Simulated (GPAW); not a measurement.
# SnSe2: plasmons and their dispersion

Aim: the loss function of SnSe2 against energy and momentum transfer, as electron energy-loss or inelastic X-ray scattering sees it.

Method: DFT, RPBE, plane-wave PAW (GPAW data sets), scalar-relativistic, RPA, finite momentum transfer, in GPAW 26.7.0.

## (1) The structure

The structure is trigonal, space group P-3m1 (No. 164). Conventional cell: a = 3.811 Å, b = 3.811 Å, c = 6.136 Å, α = 90.00°, β = 90.00°, γ = 120.00°. Nearest to Sn lie 6 Se at 2.68 Å. Nearest to Se lie 3 Sn at 2.68 Å. Farther neighbours and most contacts between anions are not listed.

As a file:

```cif
data_structure
_symmetry_space_group_name_H-M 'P-3m1'
_symmetry_Int_Tables_number 164
_cell_length_a 3.8110
_cell_length_b 3.8110
_cell_length_c 6.1360
_cell_angle_alpha 90.000
_cell_angle_beta 90.000
_cell_angle_gamma 120.000
_cell_volume 77.18
loop_
_atom_site_label
_atom_site_type_symbol
_atom_site_symmetry_multiplicity
_atom_site_Wyckoff_symbol
_atom_site_fract_x
_atom_site_fract_y
_atom_site_fract_z
_atom_site_occupancy
Sn1 Sn 1 a 0.00000 0.00000 0.00000 1
Se1 Se 2 d 0.66667 0.33333 0.75100 1
```

## (2) Ground state

First the ground state: is it a metal or has it a gap?

This step: DFT, RPBE, plane-wave PAW (GPAW data sets), scalar-relativistic, ground state (GPAW 26.7.0).

Input file gs.py:

```python
from ase import Atoms
from ase.dft.bandgap import bandgap
from gpaw import GPAW, PW, FermiDirac

atoms = Atoms(['Sn', 'Se', 'Se'],
              cell=[[3.81100000, 0.00000000, 0.00000000],
                    [-1.90550000, 3.30042281, 0.00000000],
                    [0.00000000, 0.00000000, 6.13600000]],
              scaled_positions=[[0.00000000, 0.00000000, 0.00000000],
                                [0.66666667, 0.33333333, 0.75100000],
                                [0.33333333, 0.66666667, 0.24900000]],
              pbc=[True, True, True])
atoms.calc = GPAW(mode=PW(450), xc='RPBE', kpts={'size': (7, 7, 4), 'gamma': True},
                  occupations=FermiDirac(0.05), maxiter=150, txt='gs.txt')
print('energy (eV)', atoms.get_potential_energy())
print('Fermi level (eV)', atoms.calc.get_fermi_level())
print('valence electrons', atoms.calc.get_number_of_electrons())
print('gap (eV)', bandgap(atoms.calc, output=None)[0])
print('direct gap (eV)', bandgap(atoms.calc, direct=True, output=None)[0])
atoms.calc.write('gs.gpw')
```

Command:

```sh
OMP_NUM_THREADS=1 python gs.py
```

Numbers of over 12 decimals in the logs are rounded to 6 here.

Log:

```text
__  _  _
 | _ |_)|_||  |
 |__||  | ||/\| - 26.7.0

Versions:
  Python: 3.12.14
  ASE:    3.29.0
  Numpy:  2.5.5
  Scipy:  1.18.1
  Libxc:  7.0.0

Input parameters:
  mode=PW(ecut=450.000000),
  kpts=MonkhorstPack(size=(7, 7, 4), gamma=True),
  maxiter=150,
  occupations=Occupations(name='fermi-dirac', width=0.05, fixmagmom=False),
  xc=XC(name='RPBE')

Diagonalizing LCAO Hamiltonian
Converting LCAO to pw mode

[...]
|         15 |         9.922 |     0.000 |
|         16 |         9.922 |     0.000 |

Gap: 0.895 eV
Transition (v -> c):
  (s=0, k=0, n=12, [0.00, 0.00, 0.00]) -> (s=0, k=49, n=13, [0.43, 0.00, -0.25])
Direct/indirect transitions are different
Direct gap: 1.235 eV
Transition at: (s=0, k=0, n=12, [0.00, 0.00, 0.00])

--- standard output ---
energy (eV) -10.858527
Fermi level (eV) 5.688053
valence electrons 26.0
gap (eV) 0.895306
direct gap (eV) 1.235279
[key lines of the parts left out:]
Converged in 9 steps
Free energy:     -10.858532
dipole moment: (-6.329926, -10.963754, -20.383327)  # |e|*Ang
```

It took 20 s on 1 thread of Arm Neoverse V2, shared host; peak memory 0.18 GiB.

Numbers from this step:

| Property | Result |
| --- | --- |
| energy | -10.86 eV |
| Fermi energy | 5.688 eV |
| gap on the k-mesh | 0.8953 eV |
| direct gap on the mesh | 1.235 eV |
| electrons | 26 |

There is a gap, 0.90 eV on this mesh (points off the mesh can give less).

## (3) Bands for the response

The response needs many more empty bands than the density does.

This step: DFT, RPBE, plane-wave PAW (GPAW data sets), scalar-relativistic, bands at fixed density (GPAW 26.7.0).

Input file nscf.py:

```python
from ase.dft.bandgap import bandgap
from gpaw import GPAW, FermiDirac

calc = GPAW('gs.gpw').fixed_density(kpts={'size': (12, 12, 6), 'gamma': True}, nbands=57, convergence={'bands': 51},
                                    occupations=FermiDirac(0.001), txt='nscf.txt')
print('gap (eV)', bandgap(calc, output=None)[0])
print('direct gap (eV)', bandgap(calc, direct=True, output=None)[0])
print('top band over the Fermi level (eV)', min(calc.get_eigenvalues(kpt=k)[50] for k in range(len(calc.get_ibz_k_points()))) - calc.get_fermi_level())
calc.write('full.gpw', mode='all')
```

Command:

```sh
OMP_NUM_THREADS=1 python nscf.py
```

Log:

```text
Diagonalizing LCAO Hamiltonian
Converting LCAO to pw mode
convergence criteria:
- Maximum integral of absolute [eigenst]ate change: 4e-08 eV^2 / valence electron
maximum number of iterations: 150

SCF iterations
|iter     |      energy | eigst |  dens |
|iter:   1||             | +3.61 |       |
|iter:   2||             | +2.33 |       |
|iter:   3||             | +1.34 |       |
[...]
|iter:  12||             | -6.35 |       |
|iter:  13||             | -6.97 |       |
|iter:  14||             | -7.45c|       |
SCF steps: 14
  __  _  _
 | _ |_)|_||  |
 |__||  | ||/\| - 26.7.0

Versions:
  Python: 3.12.14
  ASE:    3.29.0
  Numpy:  2.5.5
  Scipy:  1.18.1
  Libxc:  7.0.0

Input parameters:
  mode=PW(ecut=450.000000),
  convergence={'bands': 51},
  gpts=array([20, 20, 32]),
  kpts=MonkhorstPack(size=(12, 12, 6), gamma=True),
  maxiter=150,
  nbands=57,
  occupations=Occupations(name='fermi-dirac', width=0.001, fixmagmom=False),
  parallel={},
  xc=XC(name='RPBE')

--- standard output ---
gap (eV) 0.812943
direct gap (eV) 1.235279
top band over the Fermi level (eV) 29.108090
```

Run time: 6.8 min. Hardware: 1 thread; peak memory 0.62 GiB.

Read-outs, printed or worked out from the files:

```
gap on the k-mesh : 0.8129 eV
```

## (4) Loss at finite momentum

At finite momentum transfer the loss function −Im 1/ε shows plasmons and single-particle transitions.

This step: DFT, RPBE, plane-wave PAW (GPAW data sets), scalar-relativistic, RPA, finite momentum transfer (GPAW 26.7.0).

Input file eels.py:

```python
import numpy as np
from gpaw.response.df import DielectricFunction

df = DielectricFunction('full.gpw', frequencies={'type': 'nonlinear', 'domega0': 0.03, 'omega2': 8},
                        ecut=80,
                        eta=0.1,
                        nbands=51,
                        txt='df.txt')
for i, q_c in enumerate([[0.0000000000, 0.0000000000, 0.1666666667], [0.0000000000, 0.0000000000, 0.3333333333], [0.0000000000, 0.0000000000, 0.5000000000]]):
    df.get_eels_spectrum(xc='RPA', q_c=np.array(q_c), filename=f'eels_{i}.csv')
```

Command:

```sh
OMP_NUM_THREADS=1 python eels.py
```

Log:

```text
Using integrator: PointIntegrator
NonLinearFrequencyDescriptor(from 0.000 to 54.791 eV, 477 points)
Nonperiodic BCs:  [False False False]
Using integrator: PointIntegrator
NonLinearFrequencyDescriptor(from 0.000 to 54.791 eV, 477 points)
Nonperiodic BCs:  [False False False]

Calculating chi0 body with:
    Ground state adapter containing:
    Number of spins: 1
    Number of kpoints: 864
    Number of irreducible kpoints: 242
    Number of completely occupied states: 13
    Number of partially occupied states: 13

    Linear response parametrization:
    q_c: [0.0, 0.0, 0.1666666667]
    Number of frequency points: 477
    Planewave cutoff: 80.0
    Number of bands: 51
    Number of planewaves: 123
    Broadening (eta): 0.1

Integrating chi0 body.

Symmetries of q_c:
    Direct symmetries (Uq -> q): 2
    Indirect symmetries (TUq -> q): 0
In total 2 allowed symmetries.

468 groups of equivalent kpoints. 45.833333% reduction.

Integral kind: spectral function
```

It took 1.9 min on 1 thread; peak memory 0.59 GiB.

This step gave:

```
centre of weight of the strongest loss peak in the window : 18.41 eV
```

The momentum lies along (0.00, 0.00, 1.00); shown as far as the bands summed reach, 29 eV; sum at mesh points, not converged in k. Loss function −Im 1/ε(q,E) against energy loss; read off at these points:

```
energy loss (eV)  q = 0.17 Å⁻¹  q = 0.34 Å⁻¹  q = 0.51 Å⁻¹
             0.0             0             0             0
             1.0       0.00382       0.00317       0.00270
             2.0        0.0743        0.0631        0.0462
             3.0         0.179         0.140         0.101
             4.0        0.0479        0.0519        0.0711
             5.0        0.0666        0.0744        0.0719
             6.0         0.125         0.105        0.0841
             7.0         0.182         0.193         0.182
             8.0         0.224         0.161         0.132
             9.0         0.152         0.162         0.137
            10.0         0.180         0.190         0.175
            11.0         0.232         0.234         0.232
            12.0         0.253         0.264         0.282
            13.0         0.369         0.364         0.356
            14.0         0.623         0.608         0.535
            15.0         0.880         0.775         0.671
            16.0          1.32          1.15         0.997
            17.0          2.00          1.76          1.46
            18.0          2.85          2.52          2.05
            18.5          2.86          2.83          2.28
            18.7          2.99          2.69          2.20
            19.0          2.72          2.64          2.53
            20.0          1.86          1.82          1.79
            21.0          1.27          1.35          1.43
            22.0         0.809         0.883          1.08
            23.0         0.597         0.706         0.926
            24.0         0.499         0.581         0.757
            25.0         0.528         0.573         0.674
            26.0         0.628         0.665         0.764
            27.0         0.676         0.716         0.809
            28.0         0.660         0.673         0.724
            28.4         0.710         0.715         0.730
            29.0         0.448         0.471         0.482
```

The loss function −Im 1/ε(q,E) (q = 0.17 Å⁻¹) has its highest peak at 18.7 eV.

## (5) Loss with ALDA

The adiabatic LDA kernel adds short-range exchange and correlation to the response; in crystals it binds no excitons.

This step: DFT, RPBE, plane-wave PAW (GPAW data sets), scalar-relativistic, linear-response TDDFT with the ALDA kernel, finite momentum transfer (GPAW 26.7.0).

Input file eels.py:

```python
import numpy as np
from gpaw.response.df import DielectricFunction

df = DielectricFunction('full.gpw', frequencies={'type': 'nonlinear', 'domega0': 0.03, 'omega2': 8},
                        ecut=80,
                        eta=0.1,
                        nbands=51,
                        txt='df.txt')
for i, q_c in enumerate([[0.0000000000, 0.0000000000, 0.3333333333], [0.0000000000, 0.0000000000, 0.5000000000]]):
    df.get_eels_spectrum(xc='ALDA', q_c=np.array(q_c), filename=f'eels_{i}.csv')
```

Command:

```sh
OMP_NUM_THREADS=1 python eels.py
```

Log:

```text
Using integrator: PointIntegrator
NonLinearFrequencyDescriptor(from 0.000 to 54.791 eV, 477 points)
Nonperiodic BCs:  [False False False]
Using integrator: PointIntegrator
NonLinearFrequencyDescriptor(from 0.000 to 54.791 eV, 477 points)
Nonperiodic BCs:  [False False False]

Calculating chi0 body with:
    Ground state adapter containing:
    Number of spins: 1
    Number of kpoints: 864
    Number of irreducible kpoints: 242
    Number of completely occupied states: 13
    Number of partially occupied states: 13

    Linear response parametrization:
    q_c: [0.0, 0.0, 0.3333333333]
    Number of frequency points: 477
    Planewave cutoff: 80.0
    Number of bands: 51
    Number of planewaves: 123
    Broadening (eta): 0.1

Integrating chi0 body.

Symmetries of q_c:
    Direct symmetries (Uq -> q): 2
    Indirect symmetries (TUq -> q): 0
In total 2 allowed symmetries.

468 groups of equivalent kpoints. 45.833333% reduction.

Integral kind: spectral function
```

The job ended after 79 s (1 thread; peak memory 1.4 GiB).

Read-outs, printed or worked out from the files:

| Quantity | Value |
| --- | --- |
| centre of weight of the strongest loss peak in the window | 18.54 eV |

The momentum lies along (0.00, 0.00, 1.00); shown as far as the bands summed reach, 29 eV; sum at mesh points, not converged in k. The loss function −Im 1/ε(q,E) by energy loss; read off at these points:

```
energy loss (eV)  q = 0.34 Å⁻¹  q = 0.51 Å⁻¹
             0.0             0             0
             1.0       0.00307       0.00267
             2.0        0.0620        0.0464
             3.0         0.127        0.0941
             4.0        0.0473        0.0667
             5.0        0.0729        0.0718
             6.0         0.103        0.0860
             7.0         0.187         0.181
             8.0         0.157         0.133
             9.0         0.160         0.139
            10.0         0.187         0.181
            11.0         0.233         0.246
            12.0         0.267         0.294
            13.0         0.369         0.370
            14.0         0.618         0.561
            15.0         0.778         0.702
            16.0          1.22          1.08
            17.0          1.91          1.60
            18.0          2.76          2.25
            18.5          3.05          2.40
            19.0          2.71          2.62
            20.0          1.93          1.93
            21.0          1.40          1.49
            22.0         0.906          1.13
            23.0         0.725         0.936
            24.0         0.577         0.732
            25.0         0.542         0.662
            26.0         0.663         0.734
            27.0         0.715         0.763
            28.0         0.658         0.682
            29.0         0.409         0.407
```

The loss function −Im 1/ε(q,E) (q = 0.34 Å⁻¹) has its highest peak at 18.5 eV.

## (6) Outcome

| Item | Value |
| --- | --- |
| centre of weight of the strongest loss peak in the window (loss at finite momentum, q = 0.17 per Å) | 18.4 eV |
| centre of weight of the strongest loss peak in the window (loss with ALDA, q = 0.34 per Å) | 18.5 eV |

What this shows: At q = 0.17 Å⁻¹ the loss function has distinct maxima near 2.8 eV, 18.7 eV and 28.3 eV. Loss at finite momentum: the centre of weight of the main loss peak, taken over the points above half height, moves from 18.4 eV at q = 0.17 Å⁻¹ to 18.9 eV at 0.51 Å⁻¹. Heights and fine structure depend on the k-mesh and the broadening typed. The window ends at 29 eV, and stronger loss can lie above it. Excitons are missing, and the RPBE gap sets the onset of loss too low as a rule.

[Machine, clock and banner lines and Python warnings are left out of the logs.]

[Logs are printed without paths, hosts, clocks, repeated set-up lines and the standing remarks that a program may print on its own settings, such as how far it seeks lower states.]

[Hosts, paths, dates, database ids (printed as entryN), source tags and the programs' standing remarks are cut or masked in the printed files.]
